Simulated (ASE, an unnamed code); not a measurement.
# A ladder of settings on B3H7N (P2_1/c) (132 atoms), part 2 of 3

Aim: see how far forces, energy and pressure of B3H7N (P2_1/c) (132 atoms) move when the settings change, and what each change costs. A setting counts as converged where the r.m.s. difference of forces stays under 1 % of the r.m.s. force.

unnamed code; Kohn-Sham DFT, PBE+D3(BJ), PAW (set soft_2), plane waves.

So far. Step 3 (RPW86 exchange with PBE correlation+rVV10): Forces differ from the reference by 90 meV/Å r.m.s., 5.9 % of their size. Step 4 (JTH PAW set (1320 eV)): Forces differ from the reference by 4.7 meV/Å r.m.s., 0.31 % of their size; the pressure by +0.022 GPa. It took 5.6 min and 40 cycles; the reference's time can't be set against it, since the two runs asked for unlike analyses.

## (5) Support functions medium

With localised support functions most steps grow linearly with size, though the diagonalisation grows faster unless the density matrix is cut; this run measures error and cost at this size. The level medium gives here a grid of 48×72×54 points and a radius of 3.43 Å.

This step: Kohn-Sham DFT, PBE+D3(BJ), PAW (set soft_2), localised support functions (medium) (unnamed code).

The input, input.yaml:

```yaml
crystal:
  lattice:
    - [9.997, 0.0, 0.0]
    - [0.0, 14.472, 0.0]
    - [-5.56892, 0.0, 9.41024]
  atoms:
    [... the 132 atom lines of step 2 ...]
kpoints:
  mp_grid: { grid: [2, 1, 2] }
hamiltonian:
  xc: pbe
  dispersion: d3bj
scf:
  occupations: { method: gaussian, width: 0.025 }
  eigensolver: { kind: { support_functions: { accuracy: medium } } }
  max_iter: 150
output:
  forces: true
  stress: true
  eigenvalues: true
```

Launch:

```sh
dft run input.yaml --threads 4 --pin off --max-ram 15872MiB --backend cpu --events-out ev --progress --plain --runs-dir out
```

Numbers of over 12 decimals in the logs are rounded to 6 here.

The log of the run:

```text
Warning: scf.eigensolver.kind.support_functions: disabling space-group detection — the functions' gradient is summed over unrotated k-points, so no spatial operation reduces the k-mesh or symmetrises the density; time reversal is kept, so that k and −k are solved as one point where they differ and the mesh holds both, and exact exchange and, on two spinor components, a DFT+U term hold to it where the run has them: [...]
settings of this run that can trade accuracy for cost: scf.eigensolver.kind.support_functions [...]
[...]
Crystal: 132 atoms, lattice volume = 1361.441 Å³
Basis set: ecut = 420 eV, 26687 PW (Γ), exchange–correlation on 144×200×150 points (8 copies of the dense FFT grid, shifted against one another)
Bands: 152, of which v1, the nominal top of the filled ones, is band 126 counted from 1 (125 counted from 0)
Symmetry: 1 space group operations
k-points: 4
[...]
Eigensolver: Support functions (medium, 48×72×54 points, laid for a spacing of at most 0.212739 Å, radius 3.425356 Å, 2 species' potentials softened for the grid, 3 wholly corrected for its errors in the mean over positions, 3 with the egg-box correction, energy correction by stochastic trace)
[...]
SCF iter   1: F=—  HF=-11570.638441 eV  |F-HF|=—  |Δ(HF+E_count)|=         —  Δρ=1.23e-1  dr2=3.47e2  ethr=1.00e-1
[...]
SCF iter  40: F=—  HF=-11478.005359 eV  |F-HF|=—  |Δ(HF+E_count)|=    5.06e1  Δρ=6.86e-2  dr2=1.36e2  ethr=1.26e-4
[...]
iteration 40: the SCF's residuals had fallen too slowly under its mixing. It goes on by minimising its free energy, and can end on another state than longer mixing would; under `scf.algorithm: density_mixing` no SCF does so, but by `scf.convergence.dm_fallback`
SCF iter  41: F=—  HF=-11492.629596 eV  |F-HF|=—  |Δ(HF+E_count)|=    1.46e1  Δρ=9.85e-2  dr2=3.46e2  ethr=1.26e-4
SCF iter  42: F=—  HF=-11476.178538 eV  |F-HF|=—  |Δ(HF+E_count)|=    1.65e1  Δρ=6.57e-2  dr2=1.48e2  ethr=1.26e-4
[...]
SCF iter  57: F=-11492.170206 eV  HF=-11492.170206 eV  |F-HF|=1.56e-7  |Δ(HF+E_count)|=   4.47e-4  Δρ=2.55e-6  dr2=1.74e-7  ethr=7.17e-10
SCF iter  58: F=-11492.170573 eV  HF=-11492.170575 eV  |F-HF|=2.42e-6  |Δ(HF+E_count)|=   3.69e-4  Δρ=9.35e-6  dr2=2.61e-6  ethr=6.90e-11
SCF 1 converged in 58 iterations: F = -11492.176428 eV  dr2 = 2.61e-6
[...]
SCF converged after 58 iterations
Free energy (F): -11492.176428 eV
[...]
Internal energy: -11492.154132 eV  (E = F + TS)
E sigma→0 (E₀):  -11492.165280 eV
Entropy (-TS):   -0.022296 eV (-0.169 meV/atom)
Fermi energy:    -1.741394 eV
[...]
Σ components = -11492.176428   (vs F -11492.176428, Δ=0.00e0)
--- Forces (eV/Å), atoms counted from 1 ---
  atom   1  B      0.61617293    -0.54023056    -0.39850776
  atom   2  B      0.07727106    -0.86603817     0.11739056
  atom   3  B     -0.93197647    -0.80810518    -0.57825806
  atom   4  B      0.02490227     0.89801620    -1.00524982
[...]
atom 132  N     -1.51215494    -3.28597342     3.15817972
  max |Σ_I F_I| component: 1.42e-3 eV/Å
--- Stress (GPa, compression-positive) ---
        3.515116      -0.146548       5.659631
       -0.146553      -2.255184      -0.084772
        5.659627      -0.084773      -4.252926
  P = ⅓ Tr σ = -0.9977 GPa (-9.977 kbar)
--- Band table (eV) ---
[...]
```

It took 3.8 min on 4 threads of AMD EPYC 9R14 (Zen 4), shared host; peak memory 2.1 GiB.

The program notes that the band table was not solved further than the SCF left it and it switched symmetry off.

Keys that differ from the reference: support_functions.accuracy = "medium" and scf.max_iter = 150.

Forces differ from the reference by 2.6 meV/Å r.m.s., 0.17 % of their size, well within a tolerance of 1 %; the energy by -2.6 meV/atom.

## (6) Functional LDA (no dispersion)

LDA has no gradient correction and tends to overbind. Besides, the dispersion term is dropped.

This step: Kohn-Sham DFT, LDA, PAW (set soft_2), plane waves (unnamed code).

input.yaml, the sections that differ from step 5:

```yaml
hamiltonian:
  xc: lda
scf:
  occupations: { method: gaussian, width: 0.025 }
output:
  forces: true
  stress: true
  populations: true
  dos:
    method: { smearing: { sigma: 0.08 } }
    de: 0.1
    projected: { site_lists: { B: [B], H: [H], "N": ["N"] } }
  eigenvalues: true
# crystal, kpoints: as in step 5
```

The log of the run:

```text
[...]
Crystal: 132 atoms, lattice volume = 1361.441 Å³
Basis set: ecut = 420 eV, 26687 PW (Γ)
Bands: 258, of which v1, the nominal top of the filled ones, is band 126 counted from 1 (125 counted from 0)
Symmetry: 1 space group operations
[...]
k-points: 4
[...]
SCF iter   1: F=—  HF=-11110.973171 eV  |F-HF|=—  |Δ(HF+E_count)|=         —  Δρ=2.62e-2  dr2=8.12e0  ethr=1.77e-3  ⟨swp⟩=6.0  Hψ=4850  notcnv=0  defer=222
[...]
SCF iter  24: F=—  HF=-11109.761657 eV  |F-HF|=—  |Δ(HF+E_count)|=   2.24e-8  Δρ=3.22e-6  dr2=2.32e-7  ethr=2.13e-10  ⟨swp⟩=1.0  Hψ=576  notcnv=0  defer=456
SCF iter  25: F=-11109.761657 eV  HF=-11109.761657 eV  |F-HF|=2.01e-8  |Δ(HF+E_count)|=   7.23e-9  Δρ=1.21e-6  dr2=2.68e-8  ethr=3.97e-11  ⟨swp⟩=16.2  Hψ=7548  notcnv=0
SCF 1 converged in 25 iterations: F = -11109.761657 eV  dr2 = 2.68e-8
[...]
SCF converged after 25 iterations
Free energy (F): -11109.761657 eV
[...]
Internal energy: -11109.740129 eV  (E = F + TS)
E sigma→0 (E₀):  -11109.750893 eV
Entropy (-TS):   -0.021528 eV (-0.163 meV/atom)
Fermi energy:    -1.922798 eV
[...]
Σ components = -11109.761657   (vs F -11109.761657, Δ=0.00e0)
--- Forces (eV/Å), atoms counted from 1 ---
  atom   1  B      1.15736603    -0.70036629    -0.22406311
  atom   2  B     -0.54283272    -1.03804818    -0.07915933
  atom   3  B     -1.48334154    -0.64395761    -0.77099530
  atom   4  B      0.58075375     1.04579683    -0.80820242
[...]
atom 132  N     -1.63601686    -3.59027571     3.40776655
  max |Σ_I F_I| component: 3.53e-5 eV/Å
--- Stress (GPa, compression-positive) ---
        1.905392      -0.146311       6.165781
       -0.146311      -2.881387      -0.117123
        6.165781      -0.117123      -5.721956
  P = ⅓ Tr σ = -2.2327 GPa (-22.327 kbar)
--- Band table (eV) ---
[...]
--- Löwdin populations: 132 sites ---
  site symbol       q [e]
     0      B      3.2385
     1      B      3.2773
     2      B      3.2222
[...]
131      N      5.0080
  spilling = 0.015638 (of n_electrons = 252.000000)
```

Run time: 39 s. Hardware: 4 threads; peak memory 6.1 GiB.

Keys that differ from the reference: hamiltonian.dispersion removed and hamiltonian.xc = "lda".

Forces differ from the reference by 215 meV/Å r.m.s., 14 % of their size; the pressure by -1.3 GPa.

## (7) Support functions low

The level low is asked for. Here it resolves to the same grid and radius as in the run with support functions medium, so the basis is not new.

This step: Kohn-Sham DFT, PBE+D3(BJ), PAW (set soft_2), localised support functions (low) (unnamed code).

input.yaml, the sections that differ from step 6:

```yaml
hamiltonian:
  xc: pbe
  dispersion: d3bj
scf:
  occupations: { method: gaussian, width: 0.025 }
  eigensolver: { kind: { support_functions: { accuracy: low } } }
  max_iter: 150
output:
  forces: true
  stress: true
  eigenvalues: true
# crystal, kpoints: as in step 6
```

The log of the run:

```text
[...]
Crystal: 132 atoms, lattice volume = 1361.441 Å³
Basis set: ecut = 420 eV, 26687 PW (Γ), exchange–correlation on 144×200×150 points (8 copies of the dense FFT grid, shifted against one another)
Bands: 152, of which v1, the nominal top of the filled ones, is band 126 counted from 1 (125 counted from 0)
Symmetry: 1 space group operations
k-points: 4
[...]
Eigensolver: Support functions (low, 48×72×54 points, laid for a spacing of at most 0.212739 Å, radius 3.425356 Å, 2 species' potentials softened for the grid, 3 wholly corrected for its errors in the mean over positions, 3 with the egg-box correction, energy correction by stochastic trace)
[...]
SCF iter   1: F=—  HF=-11570.638441 eV  |F-HF|=—  |Δ(HF+E_count)|=         —  Δρ=1.23e-1  dr2=3.47e2  ethr=1.00e-1
[...]
SCF iter  40: F=—  HF=-11478.005359 eV  |F-HF|=—  |Δ(HF+E_count)|=    5.06e1  Δρ=6.86e-2  dr2=1.36e2  ethr=1.26e-4
[...]
SCF iter  42: F=—  HF=-11476.178538 eV  |F-HF|=—  |Δ(HF+E_count)|=    1.65e1  Δρ=6.57e-2  dr2=1.48e2  ethr=1.26e-4
[...]
SCF iter  56: F=-11492.169757 eV  HF=-11492.169759 eV  |F-HF|=1.68e-6  |Δ(HF+E_count)|=   5.56e-4  Δρ=7.31e-6  dr2=1.81e-6  ethr=4.60e-9
SCF iter  57: F=-11492.170187 eV  HF=-11492.170206 eV  |F-HF|=1.91e-5  |Δ(HF+E_count)|=   4.47e-4  Δρ=2.63e-5  dr2=2.06e-5  ethr=7.17e-10
SCF 1 converged in 57 iterations: F = -11492.176409 eV  dr2 = 2.06e-5
[...]
SCF converged after 57 iterations
Free energy (F): -11492.176409 eV
[...]
Internal energy: -11492.154120 eV  (E = F + TS)
E sigma→0 (E₀):  -11492.165264 eV
Entropy (-TS):   -0.022289 eV (-0.169 meV/atom)
Fermi energy:    -1.741413 eV
[...]
Σ components = -11492.176409   (vs F -11492.176409, Δ=0.00e0)
--- Forces (eV/Å), atoms counted from 1 ---
  atom   1  B      0.61626558    -0.54034936    -0.39844524
  atom   2  B      0.07731078    -0.86616534     0.11734775
  atom   3  B     -0.93195710    -0.80800277    -0.57829482
  atom   4  B      0.02485501     0.89808431    -1.00519949
[...]
atom 132  N     -1.51220796    -3.28600422     3.15819914
  max |Σ_I F_I| component: 1.66e-3 eV/Å
--- Stress (GPa, compression-positive) ---
        3.514905      -0.146689       5.659592
       -0.146696      -2.255199      -0.084509
        5.659592      -0.084510      -4.253104
  P = ⅓ Tr σ = -0.9978 GPa (-9.978 kbar)
--- Band table (eV) ---
[...]
```

Run time: 3.6 min. Hardware: 4 threads; peak memory 2.1 GiB.

Keys that differ from the reference: support_functions.accuracy = "low" and scf.max_iter = 150.

Forces differ from the reference by 2.6 meV/Å r.m.s., 0.17 % of their size, well within a tolerance of 1 %; the energy by -2.6 meV/atom.

## (8) Functional RPBE+D3(BJ)

This functional strengthens the gradient correction of exchange, which tends to weaken binding against PBE. Besides, the parameters of the dispersion term change with the functional.

This step: Kohn-Sham DFT, RPBE+D3(BJ), PAW (set soft_2), plane waves (unnamed code).

input.yaml, the sections that differ from step 7:

```yaml
hamiltonian:
  xc: rpbe
  dispersion: d3bj
scf:
  occupations: { method: gaussian, width: 0.025 }
output:
  forces: true
  stress: true
  populations: intrinsic
  dos:
    method: { smearing: { sigma: 0.1 } }
    de: 0.1
    projected: { site_lists: { B: [B], H: [H], "N": ["N"] } }
  eigenvalues: true
# crystal, kpoints: as in step 7
```

The log of the run:

```text
[...]
Crystal: 132 atoms, lattice volume = 1361.441 Å³
Basis set: ecut = 420 eV, 26687 PW (Γ), exchange–correlation on 144×200×150 points (8 copies of the dense FFT grid, shifted against one another)
Bands: 258, of which v1, the nominal top of the filled ones, is band 126 counted from 1 (125 counted from 0)
Symmetry: 1 space group operations
[...]
k-points: 4
[...]
SCF iter   1: F=—  HF=-11576.391794 eV  |F-HF|=—  |Δ(HF+E_count)|=         —  Δρ=2.67e-2  dr2=9.37e0  ethr=1.77e-3  ⟨swp⟩=6.0  Hψ=4867  notcnv=0  defer=225
[...]
SCF iter  23: F=—  HF=-11575.573841 eV  |F-HF|=—  |Δ(HF+E_count)|=   4.33e-9  Δρ=2.39e-6  dr2=1.35e-7  ethr=8.36e-11  ⟨swp⟩=1.0  Hψ=576  notcnv=0  defer=456
SCF iter  24: F=-11575.573841 eV  HF=-11575.573841 eV  |F-HF|=6.85e-8  |Δ(HF+E_count)|=   8.24e-9  Δρ=1.73e-6  dr2=7.93e-8  ethr=3.97e-11  ⟨swp⟩=16.5  Hψ=7258  notcnv=0
SCF 1 converged in 24 iterations: F = -11575.573841 eV  dr2 = 7.93e-8
[...]
SCF converged after 24 iterations
Free energy (F): -11575.573841 eV
[...]
Internal energy: -11575.550123 eV  (E = F + TS)
E sigma→0 (E₀):  -11575.561982 eV
Entropy (-TS):   -0.023717 eV (-0.180 meV/atom)
Fermi energy:    -1.628332 eV
[...]
Σ components = -11575.573841   (vs F -11575.573841, Δ=0.00e0)
--- Forces (eV/Å), atoms counted from 1 ---
  atom   1  B      0.50447977    -0.50777423    -0.45909490
  atom   2  B      0.22235904    -0.83322412     0.17807369
  atom   3  B     -0.82051517    -0.84696533    -0.51124513
  atom   4  B     -0.09456597     0.87048531    -1.07523965
[...]
atom 132  N     -1.51668211    -3.20837274     3.12383564
  max |Σ_I F_I| component: 3.58e-5 eV/Å
--- Stress (GPa, compression-positive) ---
        3.725217      -0.151986       5.693936
       -0.151986      -2.000333      -0.067216
        5.693933      -0.067215      -4.096515
  P = ⅓ Tr σ = -0.7905 GPa (-7.905 kbar)
--- Band table (eV) ---
[...]
--- intrinsic populations: 132 sites ---
  site symbol       q [e]
     0      B      3.2478
     1      B      3.2882
     2      B      3.2341
[...]
131      N      5.0237
  spilling = -0.000000 (of n_electrons = 252.000000)
```

Run time: 38 s. Hardware: 4 threads; peak memory 6.3 GiB; 2.4 min of CPU time.

Forces differ from the reference by 57 meV/Å r.m.s., 3.8 % of their size; the pressure by +0.19 GPa.

## (9) Cutoff 600 eV

A higher cutoff tests whether the basis of the reference is converged. It goes from 420 to 600 eV.

This step: Kohn-Sham DFT, PBE+D3(BJ), PAW (set soft_2), plane waves (unnamed code).

input.yaml, the sections that differ from step 8:

```yaml
hamiltonian:
  xc: pbe
  dispersion: d3bj
output:
  forces: true
  stress: true
  populations: true
  dos:
    method: { smearing: { sigma: 0.08 } }
    de: 0.1
    projected: { site_lists: { B: [B], H: [H], "N": ["N"] } }
  eigenvalues: true
basis:
  ecutwfc: "600 eV"
# crystal, kpoints, scf: as in step 8
```

The log of the run:

```text
[...]
Crystal: 132 atoms, lattice volume = 1361.441 Å³
Basis set: ecut = 600 eV, 45427 PW (Γ), exchange–correlation on 160×240×180 points (8 copies of the dense FFT grid, shifted against one another)
Bands: 258, of which v1, the nominal top of the filled ones, is band 126 counted from 1 (125 counted from 0)
Symmetry: 1 space group operations
[...]
k-points: 4
[...]
SCF iter   1: F=—  HF=-11492.916215 eV  |F-HF|=—  |Δ(HF+E_count)|=         —  Δρ=2.56e-2  dr2=8.42e0  ethr=1.77e-3  ⟨swp⟩=6.0  Hψ=4867  notcnv=0  defer=219
[...]
SCF iter  22: F=—  HF=-11492.123786 eV  |F-HF|=—  |Δ(HF+E_count)|=   9.32e-9  Δρ=2.78e-6  dr2=1.92e-7  ethr=1.42e-10  ⟨swp⟩=1.0  Hψ=576  notcnv=0  defer=456
SCF iter  23: F=-11492.123786 eV  HF=-11492.123786 eV  |F-HF|=5.49e-8  |Δ(HF+E_count)|=   1.04e-8  Δρ=1.64e-6  dr2=6.31e-8  ethr=3.97e-11  ⟨swp⟩=15.5  Hψ=7657  notcnv=0
SCF 1 converged in 23 iterations: F = -11492.123786 eV  dr2 = 6.31e-8
[...]
SCF converged after 23 iterations
Free energy (F): -11492.123786 eV
[...]
Internal energy: -11492.101441 eV  (E = F + TS)
E sigma→0 (E₀):  -11492.112613 eV
Entropy (-TS):   -0.022345 eV (-0.169 meV/atom)
Fermi energy:    -1.741466 eV
[...]
Σ components = -11492.123786   (vs F -11492.123786, Δ=0.00e0)
--- Forces (eV/Å), atoms counted from 1 ---
  atom   1  B      0.61663449    -0.54016703    -0.39787567
  atom   2  B      0.07611543    -0.86618775     0.11666227
  atom   3  B     -0.93256263    -0.80793069    -0.57870854
  atom   4  B      0.02587178     0.89772598    -1.00479330
[...]
atom 132  N     -1.51150768    -3.28523250     3.15734361
  max |Σ_I F_I| component: 7.14e-5 eV/Å
--- Stress (GPa, compression-positive) ---
        3.514269      -0.146441       5.661557
       -0.146441      -2.250852      -0.085044
        5.661555      -0.085043      -4.251064
  P = ⅓ Tr σ = -0.9959 GPa (-9.959 kbar)
--- Band table (eV) ---
[...]
--- Löwdin populations: 132 sites ---
  site symbol       q [e]
     0      B      3.1912
     1      B      3.2299
     2      B      3.1748
[...]
131      N      4.9936
  spilling = 0.017402 (of n_electrons = 252.000000)
```

It took 62 s on 4 threads; peak memory 10 GiB.

Forces differ from the reference by 2.0 meV/Å r.m.s., 0.13 % of their size, well within a tolerance of 1 %; the energy by -2.2 meV/atom. It took 62 s and 23 cycles; the reference's time can't be set against it, since the two runs asked for unlike analyses.

## (10) K-mesh 3×2×3

A denser mesh tests the sampling of the Brillouin zone.

input.yaml, the sections that differ from step 9:

```yaml
kpoints:
  mp_grid: { grid: [3, 2, 3] }
output:
  forces: true
  stress: true
  populations: true
  dos:
    method: { smearing: { sigma: 0.15 } }
    de: 0.1
    projected: { site_lists: { B: [B], H: [H], "N": ["N"] } }
  eigenvalues: true
# crystal, hamiltonian, scf: as in step 9
# basis: removed
```

The log of the run:

```text
[...]
Crystal: 132 atoms, lattice volume = 1361.441 Å³
Basis set: ecut = 420 eV, 26687 PW (Γ), exchange–correlation on 144×200×150 points (8 copies of the dense FFT grid, shifted against one another)
Bands: 258, of which v1, the nominal top of the filled ones, is band 126 counted from 1 (125 counted from 0)
Symmetry: 1 space group operations
[...]
k-points: 10 of 18 (time reversal used)
[...]
SCF iter   1: F=—  HF=-11492.593162 eV  |F-HF|=—  |Δ(HF+E_count)|=         —  Δρ=2.66e-2  dr2=9.12e0  ethr=1.77e-3  ⟨swp⟩=6.0  Hψ=12083  notcnv=0  defer=580
[...]
SCF iter  19: F=—  HF=-11491.782484 eV  |F-HF|=—  |Δ(HF+E_count)|=   4.03e-9  Δρ=4.34e-6  dr2=4.25e-7  ethr=2.80e-10  ⟨swp⟩=1.0  Hψ=1440  notcnv=0  defer=1140
SCF iter  20: F=-11491.782484 eV  HF=-11491.782484 eV  |F-HF|=6.27e-8  |Δ(HF+E_count)|=   1.19e-8  Δρ=2.41e-6  dr2=9.30e-8  ethr=3.97e-11  ⟨swp⟩=16.3  Hψ=18282  notcnv=0
SCF 1 converged in 20 iterations: F = -11491.782484 eV  dr2 = 9.30e-8
[...]
SCF converged after 20 iterations
Free energy (F): -11491.782484 eV
[...]
Internal energy: -11491.758234 eV  (E = F + TS)
E sigma→0 (E₀):  -11491.770359 eV
Entropy (-TS):   -0.024250 eV (-0.184 meV/atom)
Fermi energy:    -1.729345 eV
[...]
Σ components = -11491.782484   (vs F -11491.782484, Δ=0.00e0)
--- Forces (eV/Å), atoms counted from 1 ---
  atom   1  B      0.62600470    -0.54020067    -0.40682702
  atom   2  B      0.06470815    -0.87532370     0.12223090
  atom   3  B     -0.94412161    -0.80826121    -0.57406867
  atom   4  B      0.04017407     0.89801820    -1.01269131
[...]
atom 132  N     -1.51714772    -3.28714831     3.14514628
  max |Σ_I F_I| component: 1.03e-4 eV/Å
--- Stress (GPa, compression-positive) ---
        3.469382      -0.153283       5.682859
       -0.153283      -2.126226      -0.076872
        5.682856      -0.076870      -4.273191
  P = ⅓ Tr σ = -0.9767 GPa (-9.767 kbar)
--- Band table (eV; the first three rows and the last of 10) ---
[...]
--- Löwdin populations: 132 sites ---
  site symbol       q [e]
     0      B      3.1913
     1      B      3.2303
     2      B      3.1751
[...]
131      N      4.9942
  spilling = 0.017409 (of n_electrons = 252.000000)
```

The job ended after 2.4 min (4 threads; peak memory 7.5 GiB).

Forces differ from the reference by 8.8 meV/Å r.m.s., 0.58 % of their size, within a tolerance of 1 %; the energy by +0.40 meV/atom. It took 2.4 min and 20 cycles; the reference's time can't be set against it, since the two runs asked for unlike analyses.

## (11) The ladder side by side

Differences are against the plane-wave reference (Kohn-Sham DFT, PBE+D3(BJ), PAW (set soft_2), plane waves), whose r.m.s. force component is 1.52 eV/Å. Energies are set beside the reference only for runs with its functional, potentials and electron count. The program adds a Pulay correction for the finite basis to its stress, so pressure follows the cutoff otherwise than in a code without one. Times are for 4 threads of AMD EPYC 9R14 (Zen 4), shared host. The reference's time includes the DOS and grids, which some other runs skip.

```tsv
run	Δ force, r.m.s. (meV/Å)	share of r.m.s. force (%)	Δ energy (meV/atom)	Δ pressure (GPa)	cycles	time	host memory (GiB)
reference	-	-	-	-	24	44 s	6.3
rPW86 exchange with PBE correlation+rVV10	89.6	5.91	-	0.0041	22	61 s	6.8
JTH PAW set (1320 eV)	4.72	0.311	-	0.0222	40	5.6 min	13
support functions medium	2.57	0.170	-2.59	-0.0152	58	3.8 min	2.1
functional LDA (no dispersion)	215	14.2	-	-1.25	25	39 s	6.1
support functions low	2.58	0.170	-2.59	-0.0154	57	3.6 min	2.1
functional RPBE+D3(BJ)	56.9	3.75	-	0.192	24	38 s	6.3
cutoff 600 eV	2.01	0.133	-2.19	-0.0134	23	62 s	10
k-mesh 3×2×3	8.81	0.581	0.399	0.0058	20	2.4 min	7.5
```

(Continued in part 3 of 3.)

[Logs are printed without paths, hosts, clocks, repeated set-up lines and the standing remarks that a program may print on its own settings, such as how far it seeks lower states.]

[Hosts, paths, dates, database ids (printed as entryN), source tags and the programs' standing remarks are cut or masked in the printed files.]
